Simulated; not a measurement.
# SeF4 (P2_12_12_1) as a reference phase

Wanted: SeF4 (P2_12_12_1) at rest, in the settings of the defect cells.

Calculated with an electronic-structure code; plane-wave PAW DFT, PBEsol; relaxation of a reference phase for chemical potentials; PAW set soft_1.

### Step 1. The starting structure

Symmetry: P2_12_12_1, No. 19, orthorhombic system. Conventional cell: a = 4.992 Å, b = 5.559 Å, c = 11.081 Å, α = 90.00°, β = 90.00°, γ = 90.00°. Se has 4 F at 1.71 to 1.85 Å nearest. Nearest to F lie 1 Se at 1.85 Å. Nearest to F lie 1 Se at 1.71 Å. Nearest to F lie 1 Se at 1.84 Å. Farther neighbours and most contacts between anions are not listed.

### Step 2. Reference phase

Lattice and positions are set free, within the symmetry that the program keeps.

Contents of pbesol/input.yaml:

```yaml
crystal:
  lattice:
    - [4.9915236, 0.0, 0.0]
    - [0.0, 5.5593035, 0.0]
    - [0.0, 0.0, 11.0814594]
  atoms:
    - { symbol: Se, position: [0.34855618, 0.89718643, 0.12281869] }
    - { symbol: Se, position: [0.84855618, 0.60281357, 0.87718131] }
    - { symbol: Se, position: [0.65144382, 0.39718643, 0.37718131] }
    - { symbol: Se, position: [0.15144382, 0.10281357, 0.62281869] }
    - { symbol: F, position: [0.17091604, 0.64092282, 0.05311692] }
    - { symbol: F, position: [0.67091604, 0.85907718, 0.94688308] }
    - { symbol: F, position: [0.82908396, 0.14092282, 0.44688308] }
    - { symbol: F, position: [0.32908396, 0.35907718, 0.55311692] }
    - { symbol: F, position: [0.29382105, 0.92644979, 0.51394637] }
    - { symbol: F, position: [0.79382105, 0.57355021, 0.48605363] }
    - { symbol: F, position: [0.70617895, 0.42644979, 0.98605363] }
    - { symbol: F, position: [0.20617895, 0.07355021, 0.01394637] }
    - { symbol: F, position: [0.4185712, 0.08058089, 0.71891067] }
    - { symbol: F, position: [0.9185712, 0.41941911, 0.28108933] }
    - { symbol: F, position: [0.5814288, 0.58058089, 0.78108933] }
    - { symbol: F, position: [0.0814288, 0.91941911, 0.21891067] }
    - { symbol: F, position: [0.02527632, 0.8220967, 0.69046372] }
    - { symbol: F, position: [0.52527632, 0.6779033, 0.30953628] }
    - { symbol: F, position: [0.97472368, 0.3220967, 0.80953628] }
    - { symbol: F, position: [0.47472368, 0.1779033, 0.19046372] }
basis:
  ecutwfc: 420
  xc_grid: 2
hamiltonian:
  xc: pbesol
  pseudopotentials: { kind: paw, paw: { folder: soft_1 }, xc_functional: pbe }
kpoints:
  mp_grid: { grid: [6, 5, 3] }
scf:
  occupations: { method: fermi_dirac, width: 0.01 }
  max_iter: 150
output:
  forces: true
  stress: true
relax:
  f_tol: 0.01
  max_steps: 60
  cell: {}
checkpoint:
  write: "../pbesol.run"
  compress: false
  write_wavefunctions: false
  write_every: 100000
```

The run is started by

```
$ dft run input.yaml --threads 4 --pin off --max-ram 15073MiB --backend cpu --events-out ev --progress --plain --runs-dir out
```

Numbers of over 12 decimals in the logs are rounded to 6 here.

Output:

```text
[... repeated set-up lines and file paths are left out, and long positions are rounded to six places ...]
Engine: dft, x86_64-unknown-linux-gnu
Pseudopotentials: kind: paw
Pseudopotential: Se, paw, valence charge 16, recommended cutoff 420 eV (normal), soft_1/Se.paw
Pseudopotential: F, paw, valence charge 7, recommended cutoff 420 eV (normal), soft_1/F.paw
Functional definition: PBEsol
  exchange = pbesol_x
  correlation = pbesol_c
Crystal: 20 atoms, lattice volume = 307.504 Å³
Basis set: ecut = 420 eV, 6047 PW (Γ), exchange–correlation on 72×80×150 points (8 copies of the dense FFT grid, shifted against one another)
Bands: 108, of which v1, the nominal top of the filled ones, is band 88 counted from 1 (87 counted from 0)
Symmetry: 4 space group operations
Space group: P212121 (ITA 19), of the structure as read, at distance tolerance 6.7e-5 Å
k-points: 24 of 90 (time reversal used)
Non-local potential: Se, projectors of the file, l = 0: 2, l = 1: 2, l = 2: 3, l = 3: 1
Non-local potential: F, projectors of the file, l = 0: 2, l = 1: 2, l = 2: 1
PAW form: soft (Blöchl's): semilocal exchange-correlation on the pseudo side does not see the compensation charge
PAW frozen core: Se, regenerated for the run's functional, and the local potential with it (the file was generated under x = pbe(κ = 0.804, μ = 0.219515), c = pbe(β = 0.066725))
PAW frozen core: F, regenerated for the run's functional, and the local potential with it (the file was generated under x = pbe(κ = 0.804, μ = 0.219515), c = pbe(β = 0.066725))
PAW one-centre angular grid: Se, 590 points (default); XC on 64 Gauss nodes
PAW one-centre angular grid: F, 110 points (default); XC on 64 Gauss nodes
Initial density: superposition of atomic densities (chi_scale 0.1, normalization cell, long waves kept (reshape's long-wave potential 0.22 eV rms))
Initial wavefunctions: pseudopotential atomic-orbital guess
Functional: x = pbesol(κ = 0.804, μ = 0.123457), c = pbesol(β = 0.046)
SCF iter   1: F=—  HF=-34496.585963 eV  |F-HF|=—  |Δ(HF+E_count)|=         —  Δρ=7.41e-2  dr2=7.14e0  ethr=3.10e-3  ⟨swp⟩=5.0  Hψ=9886  notcnv=0  defer=127
preconditioner: auto → Resta (q_TF=auto, 2.486 Å⁻¹)  ε∞=3.3  [insulator: Δε(μ)=4.544 eV  Ē_g=16.233 eV  σ=0.010 eV  W_gap=1.00  n_scr=70 (ndim 8)  ℏωp=24.7 eV  f_vac=0.262  D(μ)=0.00/eV (n_scr^D=0)  ε∞_Penn≈3.3]
SCF iter   2: F=—  HF=-34494.752949 eV  |F-HF|=—  |Δ(HF+E_count)|=    1.83e0  Δρ=3.46e-2  dr2=1.52e0  ethr=3.10e-3  ⟨swp⟩=4.0  Hψ=5307  notcnv=0  defer=384
SCF iter   3: F=—  HF=-34494.407814 eV  |F-HF|=—  |Δ(HF+E_count)|=   3.45e-1  Δρ=1.48e-2  dr2=3.87e-1  ethr=8.65e-4  ⟨swp⟩=2.0  Hψ=3937  notcnv=0  defer=384
SCF iter   4: F=—  HF=-34494.329904 eV  |F-HF|=—  |Δ(HF+E_count)|=   7.79e-2  Δρ=2.85e-3  dr2=1.18e-2  ethr=2.20e-4  ⟨swp⟩=3.0  Hψ=3792  notcnv=0  defer=384
SCF iter   5: F=—  HF=-34494.339531 eV  |F-HF|=—  |Δ(HF+E_count)|=   9.63e-3  Δρ=1.59e-3  dr2=5.84e-3  ethr=6.71e-6  ⟨swp⟩=2.3  Hψ=4434  notcnv=0  defer=380
SCF iter   6: F=—  HF=-34494.338903 eV  |F-HF|=—  |Δ(HF+E_count)|=   6.27e-4  Δρ=3.12e-4  dr2=1.92e-4  ethr=3.32e-6  ⟨swp⟩=2.0  Hψ=3752  notcnv=0  defer=380
SCF iter   7: F=—  HF=-34494.339132 eV  |F-HF|=—  |Δ(HF+E_count)|=   2.28e-4  Δρ=8.87e-5  dr2=2.62e-5  ethr=1.09e-7  ⟨swp⟩=2.0  Hψ=3750  notcnv=0  defer=380
SCF iter   8: F=—  HF=-34494.338845 eV  |F-HF|=—  |Δ(HF+E_count)|=   2.87e-4  Δρ=7.44e-5  dr2=1.19e-5  ethr=1.49e-8  ⟨swp⟩=2.0  Hψ=3664  notcnv=0  defer=380
SCF iter   9: F=—  HF=-34494.338846 eV  |F-HF|=—  |Δ(HF+E_count)|=   1.00e-6  Δρ=2.75e-5  dr2=1.82e-6  ethr=6.76e-9  ⟨swp⟩=2.0  Hψ=3652  notcnv=0  defer=380
SCF iter  10: F=—  HF=-34494.338846 eV  |F-HF|=—  |Δ(HF+E_count)|=   6.71e-7  Δρ=6.22e-6  dr2=1.34e-7  ethr=1.03e-9  ⟨swp⟩=2.0  Hψ=3309  notcnv=0  defer=380
SCF iter  11: F=-34494.338846 eV  HF=-34494.338846 eV  |F-HF|=2.89e-9  |Δ(HF+E_count)|=   1.87e-7  Δρ=2.17e-6  dr2=1.16e-8  ethr=5.68e-11  ⟨swp⟩=4.0  Hψ=7612  notcnv=0
SCF 1 converged in 11 iterations: F = -34494.338846 eV  dr2 = 1.16e-8
  greatest PAW one-centre occupation: 1.000 electrons in one spin orbital (limit 2), on the Se atom at site 3 (counted from 0), in its partial waves of l = 2
relax step   1: F+E_penalty+E_count = -34494.33884647 eV  Δ(F+E_penalty+E_count) = +0.000e0 eV  max|allowed force component| = 1.039e-1 eV/Å  Δτ_max = 0.0000 Å  P = +1.240 GPa  Ω = 307.504 Å³  (11 SCF iters, dr2 threshold 1.00e-7 eV, accepted)
[... the SCF cycles and remarks between the steps are left out from here to the last step ...]
relax step   2: F+E_penalty+E_count = -34494.36447740 eV  Δ(F+E_penalty+E_count) = -2.563e-2 eV  max|allowed force component| = 6.525e-2 eV/Å  Δτ_max = 0.0837 Å  P = +0.178 GPa  Ω = 323.728 Å³  energy of the carried Pulay correction = -4.383e-2 eV  (7 SCF iters, dr2 threshold 2.00e-6 eV, accepted)
relax step   3: F+E_penalty+E_count = -34494.37192665 eV  Δ(F+E_penalty+E_count) = -7.449e-3 eV  max|allowed force component| = 6.791e-2 eV/Å  Δτ_max = 0.0547 Å  P = +0.039 GPa  Ω = 326.816 Å³  energy of the carried Pulay correction = -5.192e-2 eV  (7 SCF iters, dr2 threshold 2.66e-7 eV, accepted)
relax step   4: F+E_penalty+E_count = -34494.38217257 eV  Δ(F+E_penalty+E_count) = -1.025e-2 eV  max|allowed force component| = 3.428e-2 eV/Å  Δτ_max = 0.0556 Å  P = -0.002 GPa  Ω = 326.243 Å³  energy of the carried Pulay correction = -5.043e-2 eV  (8 SCF iters, dr2 threshold 2.88e-7 eV, accepted)
relax step   5: F+E_penalty+E_count = -34494.38292469 eV  Δ(F+E_penalty+E_count) = -7.521e-4 eV  max|allowed force component| = 5.301e-2 eV/Å  Δτ_max = 0.0281 Å  P = -0.068 GPa  Ω = 326.190 Å³  energy of the carried Pulay correction = -5.029e-2 eV  (8 SCF iters, dr2 threshold 7.35e-8 eV, accepted)
relax step   6: F+E_penalty+E_count = -34494.38441265 eV  Δ(F+E_penalty+E_count) = -1.488e-3 eV  max|allowed force component| = 1.752e-2 eV/Å  Δτ_max = 0.0079 Å  P = +0.016 GPa  Ω = 326.105 Å³  energy of the carried Pulay correction = -5.007e-2 eV  (7 SCF iters, dr2 threshold 1.76e-7 eV, accepted)
relax step   7: F+E_penalty+E_count = -34494.38437085 eV  Δ(F+E_penalty+E_count) = +4.180e-5 eV  max|allowed force component| = 7.479e-3 eV/Å  Δτ_max = 0.0045 Å  P = +0.002 GPa  Ω = 326.166 Å³  energy of the carried Pulay correction = -5.023e-2 eV  (7 SCF iters, dr2 threshold 1.92e-8 eV, accepted)
[...]
relax step  37: F+E_penalty+E_count = -34494.55291170 eV  Δ(F+E_penalty+E_count) = -1.402e-4 eV  max|allowed force component| = 5.269e-3 eV/Å  Δτ_max = 0.0072 Å  P = -0.002 GPa  Ω = 401.940 Å³  energy of the carried Pulay correction = -1.212e-2 eV  (7 SCF iters, dr2 threshold 1.72e-8 eV, accepted)
relax step  38: F+E_penalty+E_count = -34494.56689408 eV  Δ(F+E_penalty+E_count) = -1.398e-2 eV  max|allowed force component| = 4.351e-3 eV/Å  Δτ_max = 0.0000 Å  P = +0.015 GPa  Ω = 401.940 Å³  stress off target by 5.88e-2 GPa  SCF on the basis re-selected at this cell (its energy is not comparable with the rows above)  (9 SCF iters)
relax step  39: F+E_penalty+E_count = -34494.56188446 eV  Δ(F+E_penalty+E_count) = +5.010e-3 eV  max|allowed force component| = 9.340e-3 eV/Å  Δτ_max = 0.0477 Å  P = -0.020 GPa  Ω = 404.783 Å³  energy of the carried Pulay correction = -6.345e-3 eV  (9 SCF iters, dr2 threshold 8.65e-9 eV, accepted)
relax step  40: F+E_penalty+E_count = -34494.56886554 eV  Δ(F+E_penalty+E_count) = -6.981e-3 eV  max|allowed force component| = 9.682e-3 eV/Å  Δτ_max = 0.0000 Å  P = -0.012 GPa  Ω = 404.783 Å³  stress off target by 6.10e-2 GPa  SCF on the basis re-selected at this cell (its energy is not comparable with the rows above)  (7 SCF iters)
relax step  41: F+E_penalty+E_count = -34494.56598053 eV  Δ(F+E_penalty+E_count) = +2.885e-3 eV  max|allowed force component| = 7.899e-3 eV/Å  Δτ_max = 0.0183 Å  P = +0.016 GPa  Ω = 406.437 Å³  energy of the carried Pulay correction = -3.654e-3 eV  (9 SCF iters, dr2 threshold 9.31e-9 eV, accepted)
relax step  42: F+E_penalty+E_count = -34494.57000397 eV  Δ(F+E_penalty+E_count) = -4.023e-3 eV  max|allowed force component| = 7.865e-3 eV/Å  Δτ_max = 0.0000 Å  P = +0.021 GPa  Ω = 406.437 Å³  stress off target by 5.07e-2 GPa  SCF on the basis re-selected at this cell (its energy is not comparable with the rows above)  (7 SCF iters)
relax step  43: F+E_penalty+E_count = -34494.56740578 eV  Δ(F+E_penalty+E_count) = +2.598e-3 eV  max|allowed force component| = 6.125e-3 eV/Å  Δτ_max = 0.0152 Å  P = +0.014 GPa  Ω = 407.824 Å³  energy of the carried Pulay correction = -3.008e-3 eV  (9 SCF iters, dr2 threshold 6.43e-9 eV, accepted)
iter 1 solved again at ethr=4.95e-8 eV; its pass at ethr=3.10e-3 eV (dr2=8.71e-5 eV) is discarded
SCF iter   1: F=—  HF=-34494.566583 eV  |F-HF|=—  |Δ(HF+E_count)|=         —  Δρ=1.28e-4  dr2=2.24e-6  ethr=4.95e-8  ⟨swp⟩=4.5  Hψ=16985  notcnv=0
SCF iter   2: F=—  HF=-34494.569269 eV  |F-HF|=—  |Δ(HF+E_count)|=   2.69e-3  Δρ=6.37e-5  dr2=5.28e-7  ethr=1.27e-9  ⟨swp⟩=3.0  Hψ=5023  notcnv=0
SCF iter   3: F=—  HF=-34494.570727 eV  |F-HF|=—  |Δ(HF+E_count)|=   1.46e-3  Δρ=9.07e-6  dr2=6.36e-8  ethr=3.00e-10  ⟨swp⟩=3.0  Hψ=4994  notcnv=0
SCF iter   4: F=—  HF=-34494.570751 eV  |F-HF|=—  |Δ(HF+E_count)|=   2.37e-5  Δρ=1.38e-6  dr2=3.41e-9  ethr=3.61e-11  ⟨swp⟩=2.0  Hψ=4032  notcnv=0
SCF iter   5: F=—  HF=-34494.570751 eV  |F-HF|=—  |Δ(HF+E_count)|=   2.65e-7  Δρ=4.20e-7  dr2=5.37e-10  ethr=1.94e-12  ⟨swp⟩=2.0  Hψ=4032  notcnv=0
SCF iter   6: F=-34494.570751 eV  HF=-34494.570751 eV  |F-HF|=5.17e-10  |Δ(HF+E_count)|=   5.58e-9  Δρ=1.96e-7  dr2=1.48e-10  ethr=1.00e-12  ⟨swp⟩=4.0  Hψ=8057  notcnv=0
SCF 44 converged in 6 iterations: F = -34494.570751 eV  dr2 = 1.48e-10
relax step  44: F+E_penalty+E_count = -34494.57075087 eV  Δ(F+E_penalty+E_count) = -3.345e-3 eV  max|allowed force component| = 5.883e-3 eV/Å  Δτ_max = 0.0000 Å  P = +0.017 GPa  Ω = 407.824 Å³  stress off target by 4.49e-2 GPa  SCF on the basis re-selected at this cell (its energy is not comparable with the rows above)  (6 SCF iters)
basis re-selected at this cell: Δ(F+E_penalty+E_count) = -3.345e-3 eV, ΔP = +0.003 GPa vs the last step (what re-selecting the basis moved, of the pressure what is left beyond the Pulay correction that the steps carried, after the strain that the cell walked [...]
SCF converged after 6 iterations
Free energy (F): -34494.570751 eV
Harris-Foulkes:  -34494.570751 eV  (|F-HF|=5.17e-10)
Internal energy: -34494.570751 eV  (E = F + TS)
E sigma→0 (E₀):  -34494.570751 eV
Fermi energy:    0.866687 eV
--- Per-component energies (eV) ---
  E_band       = -3358.372724
  E_kinetic    = 3571.012888
  E_local      = -29953.809374  (includes V_loc(G=0)·N_el)
  E_nonlocal   = -0.991417
  E_hartree    = 13424.317474
  E_xc         = -1537.924636
  E_vxc        = -1908.737869  (∫ρ·V_xc dr)
  E_paw        = -11510.370381  (= ΣΔE_a)
  E_vpaw       = -1914.490640  (= ΣTr[D̂ρ^β])
  E_aug_tail   = 0.009584  (compensation charges beyond the density's cutoff)
  E_ewald      = -8491.527779
  E_core_change = 4.712890  (= ΣΔE_core)
  E_smearing   = -0.000000  (= −TS)
  E_closure    = 0.000000  (closes the sum)
  Σ components = -34494.570751   (vs F -34494.570751, Δ=0.00e0)
--- Forces (eV/Å), atoms counted from 1 ---
  atom   1  Se     0.00464276     0.00160928    -0.00257158
  atom   2  Se     0.00464276    -0.00160928     0.00257158
  atom   3  Se    -0.00464276     0.00160928     0.00257158
  atom   4  Se    -0.00464276    -0.00160928    -0.00257158
  atom   5  F      0.00059592    -0.00275409    -0.00445656
  atom   6  F      0.00059592     0.00275409     0.00445656
  atom   7  F     -0.00059592    -0.00275409     0.00445656
  atom   8  F     -0.00059592     0.00275409    -0.00445656
  atom   9  F      0.00074633    -0.00071345    -0.00128259
  atom  10  F      0.00074633     0.00071345     0.00128259
  atom  11  F     -0.00074633    -0.00071345     0.00128259
  atom  12  F     -0.00074633     0.00071345    -0.00128259
  atom  13  F      0.00588318    -0.00159765     0.00559344
  atom  14  F      0.00588318     0.00159765    -0.00559344
  atom  15  F     -0.00588318    -0.00159765    -0.00559344
  atom  16  F     -0.00588318     0.00159765     0.00559344
  atom  17  F     -0.00133943     0.00012134     0.00114086
  atom  18  F     -0.00133943    -0.00012134    -0.00114086
  atom  19  F      0.00133943     0.00012134    -0.00114086
  atom  20  F      0.00133943    -0.00012134     0.00114086
  max |Σ_I F_I| component: 8.67e-19 eV/Å
--- Stress (GPa, compression-positive) ---
        0.044936      -0.000000      -0.000000
       -0.000000       0.007160       0.000000
       -0.000000       0.000000      -0.001260
  P = ⅓ Tr σ = 0.0169 GPa (0.169 kbar)
--- Relaxed structure (35 steps of the walk, 34 accepted, 9 SCFs on fresh bases) ---
  F+E_penalty+E_count = -34494.57075087 eV   max|allowed force component| = 5.883e-3 eV/Å   (the final SCF, on the basis selected at the relaxed cell)
  cell:  # Å, volume = 407.8236 Å³
    - [5.929845, 0.0, 0.0]
    - [0.0, 6.298579, 0.0]
    - [0.0, 0.0, 10.919090]
  atoms:
    - { symbol: Se, position: [0.392391, 0.819699, 0.130042] }
    - { symbol: Se, position: [0.892391, 0.680301, 0.869958] }
    - { symbol: Se, position: [0.607609, 0.319699, 0.369958] }
    - { symbol: Se, position: [0.107609, 0.180301, 0.630042] }
    - { symbol: F, position: [0.216496, 0.673060, 0.017019] }
    - { symbol: F, position: [0.716496, 0.826940, 0.982981] }
    - { symbol: F, position: [0.783504, 0.173060, 0.482981] }
    - { symbol: F, position: [0.283504, 0.326940, 0.517019] }
    - { symbol: F, position: [0.171688, 0.952939, 0.551037] }
    - { symbol: F, position: [0.671688, 0.547061, 0.448963] }
    - { symbol: F, position: [0.828312, 0.452939, 0.948963] }
    - { symbol: F, position: [0.328312, 0.047061, 0.051037] }
    - { symbol: F, position: [0.341181, 0.167103, 0.722283] }
    - { symbol: F, position: [0.841181, 0.332897, 0.277717] }
    - { symbol: F, position: [0.658819, 0.667103, 0.777717] }
    - { symbol: F, position: [0.158819, 0.832897, 0.222283] }
    - { symbol: F, position: [-0.040593, 1.010698, 0.743005] }
    - { symbol: F, position: [0.459407, 0.489302, 0.256995] }
    - { symbol: F, position: [1.040593, 0.510698, 0.756995] }
    - { symbol: F, position: [0.540593, -0.010698, 0.243005] }
```

Wall time 7.6 min (4 threads of Intel Xeon 6975P-C (Granite Rapids), shared host); peak memory 1.6 GiB; 30 min of CPU time.

Step by step (22 of 44):

| step | energy less that of the first step (eV) | largest force component (eV/Å) | pressure (GPa) | volume (Å³) |
| --- | --- | --- | --- | --- |
| 1 | 0.0000 | 0.1039 | 1.24 | 307.50 |
| 3 | -0.0331 | 0.0679 | 0.04 | 326.82 |
| 5 | -0.0441 | 0.0530 | -0.07 | 326.19 |
| 7 | -0.0455 | 0.0075 | 0.00 | 326.17 |
| 9 | -0.1209 | 0.0624 | 0.02 | 335.78 |
| 11 | -0.0957 | 0.0088 | -0.02 | 345.76 |
| 13 | -0.1750 | 0.0067 | 0.16 | 347.04 |
| 15 | -0.1347 | 0.0266 | -0.01 | 364.89 |
| 17 | -0.1320 | 0.0060 | -0.01 | 365.75 |
| 19 | -0.1250 | 0.0049 | 0.00 | 367.56 |
| 21 | -0.1805 | 0.0272 | -0.04 | 376.99 |
| 24 | -0.1653 | 0.0140 | -0.03 | 382.35 |
| 26 | -0.1547 | 0.0141 | -0.03 | 385.51 |
| 28 | -0.2136 | 0.0089 | 0.04 | 386.47 |
| 30 | -0.1807 | 0.1537 | 0.42 | 398.45 |
| 32 | -0.1941 | 0.0065 | -0.01 | 396.71 |
| 34 | -0.2190 | 0.0132 | 0.00 | 399.52 |
| 36 | -0.2139 | 0.0166 | -0.01 | 401.96 |
| 38 | -0.2280 | 0.0044 | 0.01 | 401.94 |
| 40 | -0.2300 | 0.0097 | -0.01 | 404.78 |
| 42 | -0.2312 | 0.0079 | 0.02 | 406.44 |
| 44* | -0.2319 | 0.0059 | 0.02 | 407.82 |

Relaxation steps marked * repeat the geometry before them on a plane-wave basis chosen anew for their cell, so energy and pressure can jump there. Other such steps can lie between the rows shown. The log counts 9 steps on a newly chosen plane-wave basis, not all of them marked here; energy and pressure can jump at such steps. Relaxation step 30 was tried and not accepted.

Forces are held to the 4 operations that the run works with; a distortion that breaks them can't arise in this run.

| cell as run | before | after | change |
| --- | --- | --- | --- |
| a (Å) | 4.992 | 5.930 | +18.8 % |
| b (Å) | 5.559 | 6.299 | +13.3 % |
| c (Å) | 11.081 | 10.919 | -1.5 % |
| volume (Å³/atom) | 15.38 | 20.39 | +32.6 % |

The atoms that moved most (Å, as changes of fractional coordinates times the final cell):

| atom | dx | dy | dz | length |
| --- | --- | --- | --- | --- |
| F20 | 0.391 | -1.188 | 0.574 | 1.376 |
| F17 | -0.391 | 1.188 | 0.574 | 1.376 |
| F18 | -0.391 | -1.188 | -0.574 | 1.376 |
| F19 | 0.391 | 1.188 | -0.574 | 1.376 |
| F12 | 0.724 | -0.167 | 0.405 | 0.846 |
| F11 | 0.724 | 0.167 | -0.405 | 0.846 |
| F9 | -0.724 | 0.167 | 0.405 | 0.846 |
| F10 | -0.724 | -0.167 | -0.405 | 0.846 |

The relaxed structure:

```xyz
20
Lattice="5.9298 0.0000 0.0000 0.0000 6.2986 0.0000 0.0000 0.0000 10.9191" Properties=species:S:1:pos:R:3 pbc="T T T"
Se    2.3268    5.1629    1.4199
Se    5.2917    4.2849    9.4992
Se    3.6030    2.0136    4.0396
Se    0.6381    1.1356    6.8795
F     1.2838    4.2393    0.1858
F     4.2487    5.2085   10.7333
F     4.6461    1.0900    5.2737
F     1.6811    2.0593    5.6454
F     1.0181    6.0022    6.0168
F     3.9830    3.4457    4.9023
F     4.9118    2.8529   10.3618
F     1.9468    0.2964    0.5573
F     2.0232    1.0525    7.8867
F     4.9881    2.0968    3.0324
F     3.9067    4.2018    8.4920
F     0.9418    5.2461    2.4271
F    -0.2407    6.3660    8.1129
F     2.7242    3.0819    2.8061
F     6.1706    3.2167    8.2657
F     3.2056   -0.0674    2.6534
```

Numbers from this step:

```yaml
energy_per_atom_on_the_program_s_zero: -1724.7285 eV
```

The relaxation ends with a largest force component of 0.0059 eV/Å and a pressure of 0.02 GPa.

### Step 3. Outcome

* formation energy from Se (trigonal (grey) selenium) and F (F2 molecule): -1.765 eV/atom
* volume per atom, start and end: 15.38 and 20.39 Å³
* cell vectors at the end, lengths: 5.930, 6.299, 10.919 Å

**Reading.** The cell grew by 32.6 % in volume. From the first step to the last the energy fell by 0.232 eV, across changes of basis, and the largest move was 1.38 Å (F20 and 3 other atoms alike). The energy per atom is on the program's own zero and has a meaning only in differences between runs alike. The volume grew by more than 8 %, as that of layered and molecular crystals does without a dispersion term.

[Logs are printed without paths, hosts, clocks, repeated set-up lines and the standing remarks that a program may print on its own settings, such as how far it seeks lower states.]

[Elemental Th, Pa, Ac and Ra were run at their measured lattice, without relaxation.]

[Hosts, paths, dates, database ids (printed as entryN), source tags and the programs' standing remarks are cut or masked in the printed files.]
